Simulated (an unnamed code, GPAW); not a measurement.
# Accuracy in the optics of AuI (model structure), part 2 of 2

Aim: to see which settings the spectrum of AuI (model structure) depends on. The cell was made here by substitution or stacking, whether or not such a phase is known. The cell is first relaxed with the unnamed code.

GPAW 26.7.0; DFT, PBE, plane-wave PAW (GPAW data sets), scalar-relativistic, RPA, optical limit.

So far. Step 3 (Ground state): There is a gap, 1.02 eV on this mesh (points off the mesh can give less), so no carriers' term is needed. Step 6 (Broadening, 0.5 eV): The static polarisability goes from 3.44 to 3.32 Å and the strongest peak, at 5.94 eV before, now lies at 6.57 eV (another peak of like height takes the lead).

## 8. Scissors of 2 eV

The gap is opened by hand; the transitions move up and the static response falls.

df.py

```python
from gpaw.response.df import DielectricFunction

df = DielectricFunction('full.gpw', frequencies={'type': 'nonlinear', 'domega0': 0.03, 'omega2': 8},
                        ecut=80,
                        eta=0.1,
                        nbands=71,
                        truncation='2D',
                        eshift=2,
                        txt='df.txt')
for direction in ['x']:
    df.get_polarizability(xc='RPA', direction=direction, filename=f'df_{direction}.csv')
```

Run with:

```sh
> OMP_NUM_THREADS=1 python df.py
```

Output:

```text
Using integrator: PointIntegrator
NonLinearFrequencyDescriptor(from 0.000 to 32.324 eV, 404 points)
Nonperiodic BCs:  [False False  True]
Using integrator: PointIntegrator
NonLinearFrequencyDescriptor(from 0.000 to 32.324 eV, 404 points)
Nonperiodic BCs:  [False False  True]

Calculating chi0 body with:
    Ground state adapter containing:
    Number of spins: 1
    Number of kpoints: 256
    Number of irreducible kpoints: 45
    Number of completely occupied states: 18
    Number of partially occupied states: 18

    Linear response parametrization:
    q_c: [0.0, 0.0, 0.0]
[...]
Calculating chi0 optical extensions with:
    Ground state adapter containing:
    Number of spins: 1
    Number of kpoints: 256
    Number of irreducible kpoints: 45
    Number of completely occupied states: 18
    Number of partially occupied states: 18

    Linear response parametrization:
    Number of frequency points: 404
    Planewave cutoff: 80.0
    Number of bands: 71
    Number of planewaves: 545
    Broadening (eta): 0.1
Integrating chi0 head and wings.

Symmetries of q_c:
    Direct symmetries (Uq -> q): 8
    Indirect symmetries (TUq -> q): 8
In total 16 allowed symmetries.

45 groups of equivalent kpoints. 82.421875% reduction.

Integral kind: spectral function wings
```

This step gave:

```
static polarisability along x : 2.280 Å
strongest absorbance peak     : 7.941 eV
peak absorbance               : 19.92 %
```

The absorbance of the free sheet has structure finer than the step of the table below, so its rows give means over 0.5 eV, whole bins alone (the curve runs from 0 to 17.3 eV). Peaks (eV: height): base run 5.12: 12.1, 5.92: 15.7, 6.87: 14.5; scissors of 2 eV 3.94: 4.54, 7.10: 16.2, 7.97: 19.8.

The runs together. Table of absorbance of the free sheet by photon energy; means over each step:

| photon energy (eV) | base run (%) | scissors of 2 eV (%) |
| --- | --- | --- |
| 0.5 | 0.0311 | 0.00239 |
| 1.0 | 0.616 | 0.00983 |
| 1.5 | 1.49 | 0.0259 |
| 2.0 | 1.97 | 0.0622 |
| 2.5 | 1.26 | 0.188 |
| 3.0 | 2.58 | 1.79 |
| 3.5 | 4.48 | 3.51 |
| 4.0 | 6.17 | 4.00 |
| 4.5 | 9.20 | 2.33 |
| 5.0 | 11.1 | 4.33 |
| 5.5 | 10.0 | 6.96 |
| 6.0 | 14.2 | 9.07 |
| 6.5 | 13.3 | 12.8 |
| 7.0 | 13.3 | 14.9 |
| 7.5 | 9.41 | 13.2 |
| 8.0 | 7.51 | 18.0 |
| 8.5 | 6.16 | 16.8 |
| 9.0 | 6.07 | 16.7 |
| 9.5 | 5.62 | 11.8 |
| 10.0 | 5.66 | 9.36 |
| 10.5 | 6.01 | 7.63 |
| 11.0 | 5.96 | 7.44 |
| 11.5 | 5.66 | 6.83 |
| 12.0 | 5.36 | 6.84 |
| 12.5 | 5.06 | 7.21 |
| 13.0 | 5.52 | 7.11 |
| 13.5 | 5.47 | 6.71 |
| 14.0 | 5.37 | 6.34 |
| 14.5 | 4.73 | 5.95 |
| 15.0 | 4.83 | 6.44 |
| 15.5 | 4.94 | 6.35 |
| 16.0 | 4.81 | 6.21 |
| 16.5 | 4.54 | 5.48 |
| 17.0 | 4.68 | 5.57 |

The static polarisability goes from 3.44 to 2.28 Å and the strongest peak goes from 5.94 to 7.94 eV.

## 9. Coarser mesh, 10×10×1

A change of the response mesh tests the sum over the zone.

This step: DFT, PBE, plane-wave PAW (GPAW data sets), scalar-relativistic, bands at fixed density (GPAW 26.7.0).

nscf.py

```python
from ase.dft.bandgap import bandgap
from gpaw import GPAW, FermiDirac

calc = GPAW('gs.gpw').fixed_density(kpts={'size': (10, 10, 1), 'gamma': True}, nbands=77, convergence={'bands': 71},
                                    occupations=FermiDirac(0.001), txt='nscf.txt')
print('gap (eV)', bandgap(calc, output=None)[0])
print('direct gap (eV)', bandgap(calc, direct=True, output=None)[0])
print('top band over the Fermi level (eV)', min(calc.get_eigenvalues(kpt=k)[70] for k in range(len(calc.get_ibz_k_points()))) - calc.get_fermi_level())
calc.write('full.gpw', mode='all')
```

Run with:

```sh
> OMP_NUM_THREADS=1 python nscf.py
```

Output:

```text
Diagonalizing LCAO Hamiltonian
Converting LCAO to pw mode
convergence criteria:
- Maximum integral of absolute [eigenst]ate change: 4e-08 eV^2 / valence electron
maximum number of iterations: 150

SCF iterations
|iter     |      energy | eigst |  dens |
|iter:   1||             | +3.50 |       |
|iter:   2||             | +2.15 |       |
|iter:   3||             | +1.34 |       |
[...]
|iter:  20||             | -6.85 |       |
|iter:  21||             | -7.19 |       |
```

The run was cut off at its time limit.

## 10. Result

Missteps, static runs and runs along another axis are left out of this table.

Results by setting:

```csv
no.,run,static polarisability along x (Å),strongest absorbance peak (eV)
1,"dielectric function, RPA",3.445,5.939
2,"broadening, 0.5 eV",3.323,6.569
3,scissors of 2 eV,2.280,7.941
```

## 11. What came out

| Quantity | Value |
| --- | --- |
| static polarisability along x | 3.44 Å |
| strongest absorbance peak | 5.94 eV |
| peak absorbance | 15.8 % |

The static polarisability moves most in “scissors of 2 eV” (-34 %) and “broadening, 0.5 eV” (-4 %). In the base run the highest peak of the absorbance is 15.8 % of normally incident light, at 5.94 eV (E ∥ x, up to 17 eV). Across the runs of step 10 the static polarisability along x runs from 2.28 Å (scissors of 2 eV) to 3.44 Å (dielectric function, RPA). Excitons and phonon-assisted transitions are missing; PBE gaps are as a rule too small, which pulls the onset down and the polarisability up. Spin-orbit coupling is left out although heavy atoms are present. The sum runs over mesh points, so small or evenly spaced maxima can still be ripples of the mesh. The curves end at 17 eV, about where the summed bands run out. GPAW gives the polarisability directly, with the Coulomb interaction cut off across the sheet. In this version of GPAW the matrix elements of the optical limit are incomplete, which can lower ε − 1 by up to a tenth where first-row anions or d states rule, and shift it by more in d metals. Besides steps told in other documents, this task had 1 step that the program refused or didn't finish and 1 step that ran out of time; those not told in a step above aren't shown.

[Machine, clock and banner lines and Python warnings are left out of the logs.]

[Logs are printed without paths, hosts, clocks, repeated set-up lines and the standing remarks that a program may print on its own settings, such as how far it seeks lower states.]

[Hosts, paths, dates, database ids (printed as entryN), source tags and the programs' standing remarks are cut or masked in the printed files.]
